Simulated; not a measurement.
# The valence band of GaSe as photoemission sees it, part 4 of 4

Aim: the valence spectrum of GaSe from He I to hard X-rays, and which orbitals make each feature.

DFT, PBEsol, plane-wave PAW, default files, scalar-relativistic (the session's first sound run).

So far. Step 2 (The base run): At this level the gap is 1.11 eV on the path. Step 4 (With LDA): At this level the gap is 0.98 eV on the path.

The database entry behind the starting cell differs from later determinations by our own check (a about 0.4 % short), so it need not match the best structure at ambient conditions.

## (7) Other settings

This step: DFT, PBEsol, plane-wave PAW, default files, scalar-relativistic; changed: scf.occupations.width = 0.3.

Other settings are tried.

input.yaml reads:

```yaml
crystal:
  lattice:
    - [3.742, 0.0, 0.0]
    - [-1.871, 3.240667061, 0.0]
    - [0.0, 0.0, 15.919]
  atoms:
    - { symbol: Se, position: [0.6666666667, 0.3333333333, 0.4] }
    - { symbol: Se, position: [0.3333333333, 0.6666666667, 0.9] }
    - { symbol: Se, position: [0.6666666667, 0.3333333333, 0.1] }
    - { symbol: Se, position: [0.3333333333, 0.6666666667, 0.6] }
    - { symbol: Ga, position: [0.6666666667, 0.3333333333, 0.823] }
    - { symbol: Ga, position: [0.3333333333, 0.6666666667, 0.323] }
    - { symbol: Ga, position: [0.6666666667, 0.3333333333, 0.677] }
    - { symbol: Ga, position: [0.3333333333, 0.6666666667, 0.177] }
kpoints:
  mp_grid: { grid: [6, 6, 2] }
scf:
  occupations: { method: fermi_dirac, width: 0.3 }
  n_extra_bands: 20
hamiltonian:
  xc: pbesol
  pseudopotentials: { kind: paw }
output:
  forces: true
  stress: true
  dos:
    projected: true
    de: 0.05
    e_range: [-30, 12]
    nscf_kmesh: { grid: [12, 12, 4] }
```

On the command line:

```bash
$ dft run input.yaml --threads 4 --pin off --max-ram 8192MiB --backend cpu --events-out ev --progress --plain --runs-dir out
```

Numbers of over 12 decimals in the logs are rounded to 6 here.

Log:

```text
[...]
Crystal: 8 atoms, lattice volume = 193.043 Å³
Basis set: ecut = 420 eV, 3797 PW (Γ), exchange–correlation on 54×54×216 points (8 copies of the dense FFT grid, shifted against one another)
Bands: 78, of which v1, the nominal top of the filled ones, is band 58 counted from 1 (57 counted from 0)
Symmetry: 24 space group operations
[...]
k-points: 14 of 72
[...]
SCF iter   1: F=—  HF=-36673.965641 eV  |F-HF|=—  |Δ(HF+E_count)|=         —  Δρ=2.99e-3  dr2=2.04e-2  ethr=1.77e-3  ⟨swp⟩=6.0  Hψ=4201  notcnv=0
[...]
SCF iter   7: F=-36673.959838 eV  HF=-36673.959838 eV  |F-HF|=1.72e-8  |Δ(HF+E_count)|=   1.15e-7  Δρ=4.24e-6  dr2=1.94e-8  ethr=8.62e-11  ⟨swp⟩=6.4  Hψ=4596  notcnv=0
SCF 1 converged in 7 iterations: F = -36673.959838 eV  dr2 = 1.94e-8
[...]
SCF converged after 7 iterations
Free energy (F): -36673.959838 eV
[...]
Internal energy: -36673.816069 eV  (E = F + TS)
E sigma→0 (E₀):  -36673.887953 eV
Entropy (-TS):   -0.143769 eV (-17.971 meV/atom)
Fermi energy:    7.660126 eV
[...]
--- Forces (eV/Å), atoms counted from 1 ---
  atom   1  Se     0.00000000     0.00000000    -0.40731791
  atom   2  Se    -0.00000000    -0.00000000    -0.40731791
  atom   3  Se    -0.00000000     0.00000000     0.40731791
  atom   4  Se     0.00000000    -0.00000000     0.40731791
  atom   5  Ga     0.00000000     0.00000000     1.24424268
  atom   6  Ga     0.00000000     0.00000000     1.24424268
  atom   7  Ga     0.00000000     0.00000000    -1.24424268
  atom   8  Ga     0.00000000     0.00000000    -1.24424268
  max |Σ_I F_I| component: 2.22e-16 eV/Å
--- Stress (GPa, compression-positive) ---
       -0.768584       0.000000       0.000000
        0.000000      -0.768584       0.000000
        0.000000       0.000000       1.976738
  P = ⅓ Tr σ = 0.1465 GPa (1.465 kbar)
--- Band table (eV; the first three rows and the last of 14) ---
  k-point 0: bands = [... 54 lower, 6.2370, 6.3797, 6.3797, 7.2839, 8.3986, 9.4469, 9.6965, 9.7743, ... 16 higher]
  k-point 1: bands = [... 54 lower, 6.3357, 6.3357, 6.3879, 6.3879, 9.0548, 9.0548, 9.7330, 9.7330, ... 16 higher]
  k-point 2: bands = [... 54 lower, 5.8432, 6.0288, 6.0393, 6.9720, 9.7216, 9.7645, 10.0742, 10.1194, ... 16 higher]
  k-point 13: bands = [... 54 lower, 4.5600, 4.5600, 5.3738, 5.3738, 8.8062, 8.8062, 9.8796, 9.8796, ... 16 higher]
```

Run time: 11 s. Hardware: 4 threads of Arm Neoverse V2, shared host; peak memory 0.83 GiB; 43 s of CPU time.

Residual by cycle:

cycle, log10 residual and a bar from the least value:
```
        1       -1.7 #############################
        2       -1.5 ##############################
        3       -1.8 ############################
        4       -3.8 ###################
        5       -4.9 ##############
        6       -6.5 ######
        7       -7.7
```

The run finished with changed settings (scf.occupations.width = 0.3); it serves as a test.

Side by side:

```tsv
quantity	this run	sound run	difference
free energy (eV)	-36673.96	-36673.93	-0.0308
energy at zero smearing (eV)	-36673.89	-36673.93	0.0410
Fermi energy (eV)	7.6601	7.8457	-0.186
pressure (GPa)	0.14652	0.12527	0.0213
gap on the k-mesh (eV)	1.1148	1.1107	0.00402
```

The two runs differ clearly in the pressure: 0.147 GPa against 0.125 GPa.

## (8) Results

```yaml
least_gap_on_the_mesh_and_the_path: 1.11 eV
strongest_listed_peak_within_13_ev_of_the_zero_at_1486p7_ev: 12.5 eV binding, mostly Se 4s
strongest_listed_peak_within_13_ev_of_the_zero_at_21p2_ev: 2.1 eV binding, mostly Se 4p
pbesol_24_s_on_4_threads: gap 1.11 eV, highest Al Kα peak within 13 eV at 12.5 eV (Se 4s)
spin_orbit_8p1_min_on_4_threads: gap 1.08 eV, highest Al Kα peak within 13 eV at 12.8 eV (Se 4s)
lda_24_s_on_4_threads: gap 0.98 eV, highest Al Kα peak within 13 eV at 2.1 eV (Se 4p)
coarse_dos_4p9_s_on_4_threads: gap 1.11 eV on a coarse mesh, an upper bound, highest Al Kα peak within 13 eV at 2.1 eV (Se 4p)
```

In words: GaSe is an insulator or semiconductor at the base level (gap 1.11 eV), and its valence spectrum changes with photon energy as the shells' cross sections do. At 21.2 eV the valence spectrum has its highest listed peaks within 10.8 eV at 2.1 eV (Se 4p), 4.1 eV (Se 4p) and 6.1 eV (Se 4p). At 1486.7 eV the valence spectrum has its highest listed peaks within 13 eV at 2.1 eV (Se 4p), 4.1 eV (Se 4p), 7.1 eV (Ga 4s), 7.2 eV (Ga 4s) and 12.5 eV (Se 4s), and the deeper Ga 3d line at 14.9 eV is higher still (without the spin–orbit splitting that a measurement shows). The shell named is the one with most of the intensity, cross sections included, not always the one with most states there. In the main run, from 1486.7 eV towards hard X-rays the Se 4s share grows by 42 points, as its cross section falls more slowly with photon energy than those of the shells it gains on. With spin-orbit coupling on, the gap on the path moves from 1.11 to 1.08 eV. With LDA, the gap on the path moves from 1.11 to 0.98 eV. With coarser mesh for the DOS, the gap stays within 0.02 eV. At 21.2 eV the area is led by Se 4p (94 %), at 9251.7 eV by Se 4s (55 %), a shell that the model's window at 21.2 eV leaves out. These are Kohn–Sham levels; self-energy shifts and satellites are missing. Semilocal functionals underbind filled localised shells, so the Ga 3d peak should lie deeper in a measurement, and spin–orbit coupling splits d and f lines of heavy atoms. Each run has its own recipe for the spectra (widths, photon energies, in some runs the light), so peak heights and places can differ between runs for that reason too. Semilocal Kohn–Sham gaps are too small as a rule.

[Logs are printed without paths, hosts, clocks, repeated set-up lines and the standing remarks that a program may print on its own settings, such as how far it seeks lower states.]

[Hosts, paths, dates, database ids (printed as entryN), source tags and the programs' standing remarks are cut or masked in the printed files.]

[Maps of the electrostatic potential energy from the program leave out the sawtooth potential of an applied field or a dipole correction, so their vacuum need not be flat; work functions include it.]

[Peak lists hold at most the 14 tallest peaks of each spectrum; further lines can be left out.]
